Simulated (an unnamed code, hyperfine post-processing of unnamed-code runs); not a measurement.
# From spin density to shift: 17O in VCrO4

A spin-polarised calculation (DFT, PBEsol+U, plane-wave PAW, default files (PAW set soft_2), collinear spin, scalar-relativistic; the unnamed code) with all Cr moments parallel (S = 1.5 each) puts a spin density ρ↑ − ρ↓ of -0.249 e/Å³, counted along the moments, at one O nucleus (bonded to 2 Cr at 1.99 Å). Take g = 2, spin-only moments and Θ = 0 K (a pure Curie law); γ/2π of 17O is -5.7742 MHz/T.

**Task.** Find the contact field, the hyperfine constant and the contact shift at 330 K and 380 K, supposing that the crystal is a paramagnet with these local moments at both.

1. A spin density ρ_s carries a moment density μB ρ_s, and the contact field is B_c = (2μ₀/3) μB ρ_s. For 1 e/Å³ that is 7.769 T, so B_c = -1.934 T.

2. With H = A S·I summed over the ions, A = γB_c/(2πS) = -5.7742 × −1.934 / 1.5 = 7.44 MHz.

3. In a field B0 the paramagnet reaches only a fraction of saturation, M/M_sat = g μB (S + 1) B0 / [3 k_B (T − Θ)]. At 330 K this is 3.3925e-03 per tesla, or 1.59 % at 4.7 T.

4. The shift is that fraction of B_c over B0, so B0 drops out: δ = -1.934 × 3.3925e-03 × 10⁶ = -6560 ppm at 330 K.

5. At 380 K it scales by (330 − Θ)/(380 − Θ) = 0.868, to -5700 ppm.

6. The sign says that the spin at the nucleus is opposite to the Cr moments. Over this level and the 2 others of the session's ladder with the same moment and an open gap (any hybrids aside), the field runs from -2.21 to -1.67 T. Spin flips in this cell gave a rough Θ of -50 K, not relied on, which would scale the first shift by 0.87. Orbital and pseudocontact parts are not included.

Run time: 20 s on 4 threads of Arm Neoverse V1, shared host (unnamed code, SCF and fields at the nuclei, PBEsol+U, spin-polarised, VCrO4, 12 atoms, k-mesh 5×5×4, cutoff 420 eV).

[Hosts, paths, dates, database ids (printed as entryN), source tags and the programs' standing remarks are cut or masked in the printed files.]
